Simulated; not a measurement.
# NbAgO3 (Pm-3m): a soft mode frozen in

Wanted: the energy along a soft mode of NbAgO3 (Pm-3m) and the structure at the end.

Calculated with an electronic-structure code; DFT PBEsol, scalar-relativistic, plane waves, PAW; PAW set soft_1.

## 1. Set-up

The structure is cubic, space group Pm-3m (No. 221). The conventional cell has a = 3.950 Å, b = 3.950 Å, c = 3.950 Å, α = 90.00°, β = 90.00°, γ = 90.00°. Nearest to Nb lie 6 O at 1.98 Å. Nearest to Ag lie 12 O at 2.79 Å. Nearest to O lie 2 Nb at 1.98 Å. Farther neighbours and most contacts between anions are not listed.

Coordinates:

```cif
data_structure
_symmetry_space_group_name_H-M 'Pm-3m'
_symmetry_Int_Tables_number 221
_cell_length_a 3.9503
_cell_length_b 3.9503
_cell_length_c 3.9503
_cell_angle_alpha 90.000
_cell_angle_beta 90.000
_cell_angle_gamma 90.000
_cell_volume 61.64
loop_
_atom_site_label
_atom_site_type_symbol
_atom_site_symmetry_multiplicity
_atom_site_Wyckoff_symbol
_atom_site_fract_x
_atom_site_fract_y
_atom_site_fract_z
_atom_site_occupancy
Nb1 Nb 1 a 0.00000 0.00000 0.00000 1
Ag1 Ag 1 b 0.50000 0.50000 0.50000 1
O1 O 3 d 0.50000 0.00000 0.00000 1
```

## 2. Response at finite wavevector

The cell comes from relaxations at this level that are not shown. Stability and thermal properties need the whole zone. Linear response on a 4×4×4 q mesh gives force constants as far as a supercell of that size would, and the tensors from the zone-centre run are typed in so that the long-range dipole term is interpolated apart.

The input, input.yaml:

```yaml
crystal:
  lattice:
    - [3.9502618676, 0.0, 0.0]
    - [0.0, 3.9502618676, 0.0]
    - [0.0, 0.0, 3.9502618676]
  atoms:
    - { symbol: Nb, position: [0.0, 0.0, 0.0] }
    - { symbol: Ag, position: [0.5, 0.5, 0.5] }
    - { symbol: O, position: [0.5, 0.0, 0.0] }
    - { symbol: O, position: [0.0, 0.5, 0.0] }
    - { symbol: O, position: [0.0, 0.0, 0.5] }
kpoints:
  mp_grid: { grid: [8, 8, 8] }
hamiltonian:
  xc: pbesol
  pseudopotentials: { kind: paw, paw: { folder: soft_1 }, xc_functional: pbe }
scf:
  occupations: { method: fixed }
output:
  eigenvalues: true
phonons:
  method: dfpt
  qmesh: [4, 4, 4]
  temperatures: { t_max: 1000, t_step: 50 }
  qpath:
    path:
      - [[0.0, 0.0, 0.0], [0.0, 0.5, 0.0], [0.5, 0.5, 0.0], [0.0, 0.0, 0.0], [0.5, 0.5, 0.5], [0.0, 0.5, 0.0]]
      - [[0.5, 0.5, 0.5], [0.5, 0.5, 0.0]]
    npoints: 10
  non_analytic_term:
    high_frequency_dielectric_tensor: [[7.9058, 0.0, 0.0], [0.0, 7.9058, 0.0], [0.0, 0.0, 7.9058]]
    born_effective_charges:
      - { species: Nb, tensor: [[9.7984, 0.0, 0.0], [0.0, 9.7984, 0.0], [0.0, 0.0, 9.7984]] }
      - { species: Ag, tensor: [[1.5883, 0.0, 0.0], [0.0, 1.5883, 0.0], [0.0, 0.0, 1.5883]] }
      - { species: O, tensor: [[-7.6545, 0.0, 0.0], [0.0, -1.8661, 0.0], [0.0, 0.0, -1.8661]] }
      - { species: O, tensor: [[-1.8661, 0.0, 0.0], [0.0, -7.6545, 0.0], [0.0, 0.0, -1.8661]] }
      - { species: O, tensor: [[-1.8661, 0.0, 0.0], [0.0, -1.8661, 0.0], [0.0, 0.0, -7.6545]] }
    source: "zone-centre run at this cell"
```

On the command line:

```console
dft run input.yaml --threads 4 --pin off --max-ram 10240MiB --backend cpu --events-out ev --progress --plain --runs-dir out
```

Numbers of over 12 decimals in the logs are rounded to 6 here.

The log of the run:

```text
Engine: dft, aarch64-unknown-linux-gnu
Pseudopotentials: kind: paw
Pseudopotential: Nb, paw, valence charge 13, recommended cutoff 420 eV (normal), soft_1/Nb.paw
Pseudopotential: Ag, paw, valence charge 19, recommended cutoff 420 eV (normal), soft_1/Ag.paw
Pseudopotential: O, paw, valence charge 6, recommended cutoff 420 eV (normal), soft_1/O.paw
Functional definition: PBEsol
  exchange = pbesol_x
  correlation = pbesol_c
Crystal: 5 atoms, lattice volume = 61.642 Å³
Basis set: ecut = 420 eV, 1213 PW (Γ), exchange–correlation on 54×54×54 points (8 copies of the dense FFT grid, shifted against one another)
Bands: 30, of which v1, the nominal top of the filled ones, is band 25 counted from 1 (24 counted from 0)
Symmetry: 48 space group operations
k-points: 35 of 512
Non-local potential: Nb, projectors of the file, l = 0: 3, l = 1: 2, l = 2: 2, l = 3: 1
Non-local potential: Ag, projectors of the file, l = 0: 3, l = 1: 2, l = 2: 2, l = 3: 1
Non-local potential: O, projectors of the file, l = 0: 2, l = 1: 2, l = 2: 1
PAW form: soft (Blöchl's): semilocal exchange-correlation on the pseudo side does not see the compensation charge
PAW frozen core: Nb, regenerated for the run's functional, and the local potential with it (the file was generated under x = pbe(κ = 0.804, μ = 0.219515), c = pbe(β = 0.066725))
PAW frozen core: Ag, regenerated for the run's functional, and the local potential with it (the file was generated under x = pbe(κ = 0.804, μ = 0.219515), c = pbe(β = 0.066725))
PAW frozen core: O, regenerated for the run's functional, and the local potential with it (the file was generated under x = pbe(κ = 0.804, μ = 0.219515), c = pbe(β = 0.066725))
PAW one-centre angular grid: Nb, 590 points (default); XC on 64 Gauss nodes
PAW one-centre angular grid: Ag, 590 points (default); XC on 64 Gauss nodes
PAW one-centre angular grid: O, 110 points (default); XC on 64 Gauss nodes
Initial density: superposition of atomic densities (chi_scale 0.1, normalization cell, long waves kept (reshape's long-wave potential 0.01 eV rms))
Initial wavefunctions: pseudopotential atomic-orbital guess
Functional: x = pbesol(κ = 0.804, μ = 0.123457), c = pbesol(β = 0.046)
SCF iter   1: F=—  HF=-13703.012413 eV  |F-HF|=—  |Δ(HF+E_count)|=         —  Δρ=8.30e-2  dr2=4.71e0  ethr=3.10e-3  ⟨swp⟩=4.0  Hψ=3362  notcnv=0  defer=58
preconditioner: auto → Resta (q_TF=auto, 2.635 Å⁻¹)  ε∞=5.4  [insulator: Δε(μ)=1.488 eV  Ē_g=14.276 eV  n_scr=18 (ndim 8)  ℏωp=29.9 eV  f_vac=0.000  ε∞_Penn≈5.4]
SCF iter   2: F=—  HF=-13701.914535 eV  |F-HF|=—  |Δ(HF+E_count)|=    1.10e0  Δρ=3.82e-2  dr2=4.57e-1  ethr=3.10e-3  ⟨swp⟩=2.7  Hψ=2234  notcnv=0  defer=43
SCF iter   3: F=—  HF=-13701.843326 eV  |F-HF|=—  |Δ(HF+E_count)|=   7.12e-2  Δρ=1.53e-2  dr2=8.94e-2  ethr=9.14e-4  ⟨swp⟩=2.1  Hψ=1593  notcnv=0  defer=82
SCF iter   4: F=—  HF=-13701.841611 eV  |F-HF|=—  |Δ(HF+E_count)|=   1.71e-3  Δρ=4.64e-3  dr2=7.64e-3  ethr=1.79e-4  ⟨swp⟩=2.1  Hψ=1673  notcnv=0  defer=92
SCF iter   5: F=—  HF=-13701.841448 eV  |F-HF|=—  |Δ(HF+E_count)|=   1.63e-4  Δρ=1.17e-3  dr2=5.21e-4  ethr=1.53e-5  ⟨swp⟩=2.0  Hψ=1597  notcnv=0  defer=94
SCF iter   6: F=—  HF=-13701.841617 eV  |F-HF|=—  |Δ(HF+E_count)|=   1.69e-4  Δρ=2.61e-4  dr2=2.68e-5  ethr=1.04e-6  ⟨swp⟩=2.0  Hψ=1791  notcnv=0  defer=93
SCF iter   7: F=—  HF=-13701.841627 eV  |F-HF|=—  |Δ(HF+E_count)|=   9.77e-6  Δρ=3.84e-5  dr2=9.87e-7  ethr=5.36e-8  ⟨swp⟩=2.2  Hψ=1479  notcnv=0  defer=35
SCF iter   8: F=—  HF=-13701.841628 eV  |F-HF|=—  |Δ(HF+E_count)|=   6.28e-7  Δρ=8.22e-6  dr2=3.90e-8  ethr=1.97e-9  ⟨swp⟩=2.5  Hψ=1759  notcnv=0  defer=35
SCF iter   9: F=—  HF=-13701.841628 eV  |F-HF|=—  |Δ(HF+E_count)|=   1.92e-8  Δρ=2.24e-6  dr2=4.16e-9  ethr=7.80e-11  ⟨swp⟩=2.0  Hψ=1677  notcnv=0  defer=35
SCF iter  10: F=—  HF=-13701.841628 eV  |F-HF|=—  |Δ(HF+E_count)|=  2.29e-10  Δρ=4.93e-7  dr2=9.57e-11  ethr=8.32e-12  ⟨swp⟩=2.0  Hψ=1475  notcnv=0  defer=35
SCF iter  11: F=-13701.841628 eV  HF=-13701.841628 eV  |F-HF|=0.00e0  |Δ(HF+E_count)|=  3.64e-12  Δρ=1.27e-7  dr2=6.59e-12  ethr=1.00e-12  ⟨swp⟩=11.3  Hψ=5426  notcnv=0
SCF 1 converged in 11 iterations: F = -13701.841628 eV  dr2 = 6.59e-12
  greatest PAW one-centre occupation: 1.000 electrons in one spin orbital (limit 2), on the Ag atom at site 1 (counted from 0), in its partial waves of l = 0
NSCF: frozen V_eff on 35 k-points
NSCF: frozen V_eff on 125 k-points
DFPT response loops at q = (0, 0, 0) (fractional): preconditioner auto → Resta (q_TF=auto, 2.635 Å⁻¹)  ε∞=6.5 (no band partly filled); β = 1.00, the filter's whole step (`scf.mixing.beta` (0.50) is not read by the response loops at its default; to damp them type it under 1.00, their step now; it binds the ground state too); Broyden in place of MSR1
NSCF: frozen V_eff on 400 k-points
DFPT response loops at q = (0, 0, 0.25) (fractional): mixed as the last ones told, above
NSCF: frozen V_eff on 250 k-points
DFPT response loops at q = (0, 0, -0.5) (fractional): mixed as the last ones told, above
NSCF: frozen V_eff on 640 k-points
DFPT response loops at q = (0, 0.25, 0.25) (fractional): mixed as the last ones told, above
NSCF: frozen V_eff on 400 k-points
DFPT response loops at q = (0, 0.25, -0.5) (fractional): mixed as the last ones told, above
NSCF: frozen V_eff on 250 k-points
DFPT response loops at q = (0, -0.5, -0.5) (fractional): mixed as the last ones told, above
NSCF: frozen V_eff on 1024 k-points
DFPT response loops at q = (0.25, 0.25, 0.25) (fractional): mixed as the last ones told, above
NSCF: frozen V_eff on 640 k-points
DFPT response loops at q = (0.25, 0.25, -0.5) (fractional): mixed as the last ones told, above
NSCF: frozen V_eff on 400 k-points
DFPT response loops at q = (0.25, -0.5, -0.5) (fractional): mixed as the last ones told, above
NSCF: frozen V_eff on 250 k-points
DFPT response loops at q = (-0.5, -0.5, -0.5) (fractional): mixed as the last ones told, above
SCF converged after 11 iterations
Free energy (F): -13701.841628 eV
Harris-Foulkes:  -13701.841628 eV  (|F-HF|=0.00e0)
Internal energy: -13701.841628 eV  (E = F + TS)
E sigma→0 (E₀):  -13701.841628 eV
Fermi energy:    10.717965 eV
--- Per-component energies (eV) ---
  E_band       = -422.876056
  E_kinetic    = 1345.166130
  E_local      = -4078.911941  (includes V_loc(G=0)·N_el)
  E_nonlocal   = 285.634573
  E_hartree    = 1722.390813
  E_xc         = -532.263383
  E_vxc        = -669.622443  (∫ρ·V_xc dr)
  E_paw        = -7385.765861  (= ΣΔE_a)
  E_vpaw       = -749.926686  (= ΣTr[D̂ρ^β])
  E_aug_tail   = 0.002596  (compensation charges beyond the density's cutoff)
  E_ewald      = -5058.711867
  E_core_change = 0.617313  (= ΣΔE_core)
  E_smearing   = -0.000000  (= −TS)
  E_closure    = 0.000000  (closes the sum)
  Σ components = -13701.841628   (vs F -13701.841628, Δ=0.00e0)
--- Band table (eV; the first three rows and the last of 35) ---
  k-point 0: bands = [... 21 lower, 9.2286, 9.5980, 9.5980, 9.5980, 12.3014, 12.3014, 12.3014, 12.3728, ... 1 higher]
  k-point 1: bands = [... 21 lower, 9.4784, 9.6498, 9.6705, 9.6705, 12.2760, 12.7232, 12.7232, 12.7756, ... 1 higher]
  k-point 2: bands = [... 21 lower, 9.3595, 10.0838, 10.0998, 10.0998, 12.2134, 13.6170, 13.6170, 13.6968, ... 1 higher]
  k-point 34: bands = [... 21 lower, 9.4164, 10.3595, 10.3595, 10.3595, 14.0650, 15.9615, 15.9615, 15.9615, ... 1 higher]
--- Phonons (Γ-DFPT): 4 representative perturbations + reference (Σ response iterations 12) ---
  ASR residual: 3.397e-4 → 0.000e0 eV/Å²; symmetrization residual: 9.013e-6 eV/Å²
  ASR residual per site (eV/Å²): 2.14e-4 5.03e-5 3.40e-4 3.40e-4 3.40e-4
  Γ frequencies (cm⁻¹): -179.23 -179.23 -179.23 0.00 0.00 0.00 56.28 56.28 56.28 105.96 105.96 105.96 499.00 499.00 499.00
--- Phonons (arbitrary-q DFPT): 10 irreducible q on the 4×4×4 mesh ---
  q = [0.0000, 0.0000, 0.0000] (star 1, of the zone-centre solve; hermiticity 1.79e-6, symmetrization 1.47e-12): -179.23 -179.23 -179.23 -0.00 0.00 0.00 56.28 56.28 56.28 105.96 105.96 105.96 499.00 499.00 499.00
  q = [0.0000, 0.0000, 0.2500] (star 6, 9 solved perturbations in 1560 linear systems a pass and spin channel, the states on 200 of 512 k-point pairs; hermiticity 5.00e-7, symmetrization 1.36e-12): -138.78 -138.78 34.15 34.15 55.82 55.82 59.67 127.94 181.05 189.84 189.84 372.64 492.01 492.01 811.16
  q = [0.0000, 0.0000, -0.5000] (star 3, 9 solved perturbations in 975 linear systems a pass and spin channel, the states on 125 of 512 k-point pairs; hermiticity 4.27e-7, symmetrization 1.42e-12): -122.50 -122.50 41.51 41.51 48.94 48.94 73.27 142.37 228.17 257.79 257.79 410.27 482.22 482.22 825.60
  q = [0.0000, 0.2500, 0.2500] (star 12, 9 solved perturbations in 2460 linear systems a pass and spin channel, the states on 320 of 512 k-point pairs; hermiticity 6.89e-7, symmetrization 9.09e-14): -95.81 -35.48 34.90 43.01 49.21 158.42 164.01 164.87 201.90 232.91 257.08 375.25 483.85 533.85 841.95
  q = [0.0000, 0.2500, -0.5000] (star 12, 15 solved perturbations on 200 of 512 k-point pairs; hermiticity 4.71e-7, symmetrization 9.24e-15): -88.67 -76.76 41.63 42.29 44.14 165.38 179.82 201.61 256.42 256.47 323.61 398.82 472.57 534.51 859.52
  q = [0.0000, -0.5000, -0.5000] (star 3, 9 solved perturbations in 975 linear systems a pass and spin channel, the states on 125 of 512 k-point pairs; hermiticity 4.53e-7, symmetrization 1.68e-13): -162.33 -85.56 40.84 40.84 43.19 201.22 201.22 255.16 255.16 358.20 358.20 383.27 459.32 538.82 884.31
  q = [0.2500, 0.2500, 0.2500] (star 8, 4 solved perturbations in 1376 linear systems a pass and spin channel, the states on 512 of 512 k-point pairs; hermiticity 6.62e-7, symmetrization 7.72e-13): -46.37 33.67 33.67 42.03 42.03 42.24 212.84 212.84 234.91 294.93 294.93 373.42 519.94 519.94 869.18
  q = [0.2500, 0.2500, -0.5000] (star 12, 9 solved perturbations in 2460 linear systems a pass and spin channel, the states on 320 of 512 k-point pairs; hermiticity 3.85e-7, symmetrization 6.92e-13): -92.80 21.27 40.29 41.95 45.18 60.69 207.40 228.81 313.24 314.84 331.37 389.80 506.05 524.01 886.52
  q = [0.2500, -0.5000, -0.5000] (star 6, 9 solved perturbations in 1560 linear systems a pass and spin channel, the states on 200 of 512 k-point pairs; hermiticity 4.27e-7, symmetrization 1.43e-13): -159.11 -35.81 -35.81 44.71 44.71 46.08 214.69 317.54 317.54 360.89 360.89 377.00 497.44 516.67 906.48
  q = [-0.5000, -0.5000, -0.5000] (star 1, 4 solved perturbations in 350 linear systems a pass and spin channel, the states on 125 of 512 k-point pairs; hermiticity 6.18e-8, symmetrization 1.13e-12): -155.93 -155.93 -155.93 48.51 48.51 48.51 334.11 334.11 334.11 370.49 370.49 370.49 492.61 492.61 923.82
  sum rule: each row above includes the acoustic sum rule's correction from the zone centre's row sums; it moved no ω² by more than (2.40 cm⁻¹)²
  mesh force constants: q→R imaginary residual 7.60e-19; ASR residual 3.397e-4 → 0.000e0 eV/Å²; symmetrization residual 1.421e-14 eV/Å²
  interpolated dispersion: 63 rows × 15 modes
  density of states and harmonic sums: on the 16×16×16 q-mesh, interpolated from the force constants of a 4×4×4 supercell (with the dipole–dipole term of supplied tensors)
  largest difference from the sums on the solved wave vectors: F 3.46e-2 eV, S 5.83e-5 and C_V 2.35e-5 eV/K
  zero-point energy: 0.229812 eV/cell   skipped modes (ω ≤ 0): 286, of them read as no rigid motion or as one in doubt: 283 (1.584e0 modes/cell left out, lowest -179.23 cm⁻¹)   left out of the sums: 1.06e-1 of the cell's modes: C_V's classical limit lies that fraction below 3 k_B per atom; for a crystal, a wire or a layer, F and S can be off by more, and a phonons.interpolated_qmesh denser along its periods is the remedy for the sampling
```

Wall time 12 min (4 threads of Arm Neoverse V2, shared host); peak memory 2.3 GiB; 47 min of CPU time.

This step gave:

* gap on the k-mesh: 1.403 eV
* volume per atom: 12.33 Å³
* sum-rule residual before enforcement: 3.40e-4 eV/Å²
* lowest frequency on the path: -179.2 cm⁻¹
* point group: m-3m
* highest frequency on the path or at a solved wavevector: 923.8 cm⁻¹
* highest optical mode at the zone centre (no LO-TO term): 499 cm⁻¹
* lowest optical zone-centre mode: -179.2 cm⁻¹
* lowest mode on the q mesh (acoustic modes at Γ apart): -179.2 cm⁻¹

Frequencies (cm⁻¹) solved at each irreducible wavevector; negative means imaginary. Frequencies by wavevector, by row:

```
q in reciprocal lattice units  star  mode 1  mode 2  mode 3  mode 4  mode 13  mode 14  mode 15
                        0 0 0     1  -179.2  -179.2  -179.2       0      499      499      499
                     0 0 0.25     6  -138.8  -138.8    34.1    34.1      492      492    811.2
                     0 0 -0.5     3  -122.5  -122.5    41.5    41.5    482.2    482.2    825.6
                  0 0.25 0.25    12   -95.8   -35.5    34.9      43    483.9    533.9      842
                  0 0.25 -0.5    12   -88.7   -76.8    41.6    42.3    472.6    534.5    859.5
                  0 -0.5 -0.5     3  -162.3   -85.6    40.8    40.8    459.3    538.8    884.3
               0.25 0.25 0.25     8   -46.4    33.7    33.7      42    519.9    519.9    869.2
               0.25 0.25 -0.5    12   -92.8    21.3    40.3      42    506.1      524    886.5
               0.25 -0.5 -0.5     6  -159.1   -35.8   -35.8    44.7    497.4    516.7    906.5
               -0.5 -0.5 -0.5     1  -155.9  -155.9  -155.9    48.5    492.6    492.6    923.8
```

Interpolated from a 4×4×4 q mesh, with the LO-TO term (at Γ the limit along the path; where Γ stands inside the path, tables give the limit on arrival). The phonon branches at the labelled points (cm⁻¹):

```
    point  branch 1  branch 2  branch 3  branch 4  branch 12  branch 13  branch 14  branch 15
        Γ      -179      -179         0         0        344        499        499        787
  halfway      -139      -139        34        34        373        492        492        811
        X      -122      -122        42        42        410        482        482        826
  halfway       -89       -77        42        42        399        473        534        860
        M      -162       -86        41        41        383        459        539        884
  halfway       -96       -36        35        43        375        484        534        842
        Γ      -179      -179         0         0        344        499        499        787
  halfway       -46        34        34        42        373        520        520        869
        R      -156      -156      -156        48        370        493        493        924
  halfway       -93        21        40        42        390        506        524        886
        X      -122      -122        42        42        410        482        482        826
jump to R      -156      -156      -156        48        370        493        493        924
  halfway      -159       -36       -36        45        377        497        517        906
        M      -162       -86        41        41        383        459        539        884
```

Symmetry leaves 10 wavevectors to solve. The lowest mode among them, the acoustic zeros apart, lies at Γ and is imaginary, 179.2i cm⁻¹, so the energy falls along it.

## 3. The mode frozen in, largest atomic shift 0 Å

The mode followed lies at Γ with frequency 179.2i cm⁻¹ and is 3-fold degenerate, the softest among the wavevectors solved. At small amplitude the distorted cell has space group no. 160 by a symmetry search on the positions. The undistorted cell that holds it gives the zero of energy on the same k mesh.

input.yaml, the sections that differ from step 2:

```yaml
scf:
  occupations: { method: gaussian, width: 0.02 }
output:
  forces: true
  stress: true
  eigenvalues: true
# crystal, kpoints, hamiltonian: as in step 2
# phonons: removed
```

The log of the run:

```text
[...]
Crystal: 5 atoms, lattice volume = 61.642 Å³
Basis set: ecut = 420 eV, 1213 PW (Γ), exchange–correlation on 54×54×54 points (8 copies of the dense FFT grid, shifted against one another)
Bands: 30, of which v1, the nominal top of the filled ones, is band 25 counted from 1 (24 counted from 0)
Symmetry: 48 space group operations
[...]
k-points: 35 of 512
[...]
--- Band table (eV; the first three rows and the last of 35) ---
  k-point 0: bands = [... 21 lower, 9.2285, 9.5979, 9.5979, 9.5979, 12.3014, 12.3014, 12.3014, 12.3728]
  k-point 1: bands = [... 21 lower, 9.4783, 9.6498, 9.6705, 9.6705, 12.2760, 12.7233, 12.7233, 12.7755]
  k-point 2: bands = [... 21 lower, 9.3594, 10.0838, 10.0997, 10.0997, 12.2134, 13.6171, 13.6171, 13.6968]
  k-point 34: bands = [... 21 lower, 9.4164, 10.3594, 10.3594, 10.3594, 14.0650, 15.9615, 15.9615, 15.9615]
[key lines of the parts left out:]
SCF converged after 8 iterations
Free energy (F): -13701.841628 eV
Fermi energy:    11.419629 eV
P = ⅓ Tr σ = -0.0093 GPa (-0.093 kbar)
```

It took 1.1 s on 4 threads; peak memory 0.38 GiB.

This step gave:

- pressure: -0.009276 GPa
- energy from the undistorted cell: 0 meV/atom

At this level the gap is 1.40 eV on the k-mesh of the self-consistent run, which can miss the band edges.

(Part 1 of 3 ends here.)

[Logs are printed without paths, hosts, clocks, repeated set-up lines and the standing remarks that a program may print on its own settings, such as how far it seeks lower states.]

[Hosts, paths, dates, database ids (printed as entryN), source tags and the programs' standing remarks are cut or masked in the printed files.]
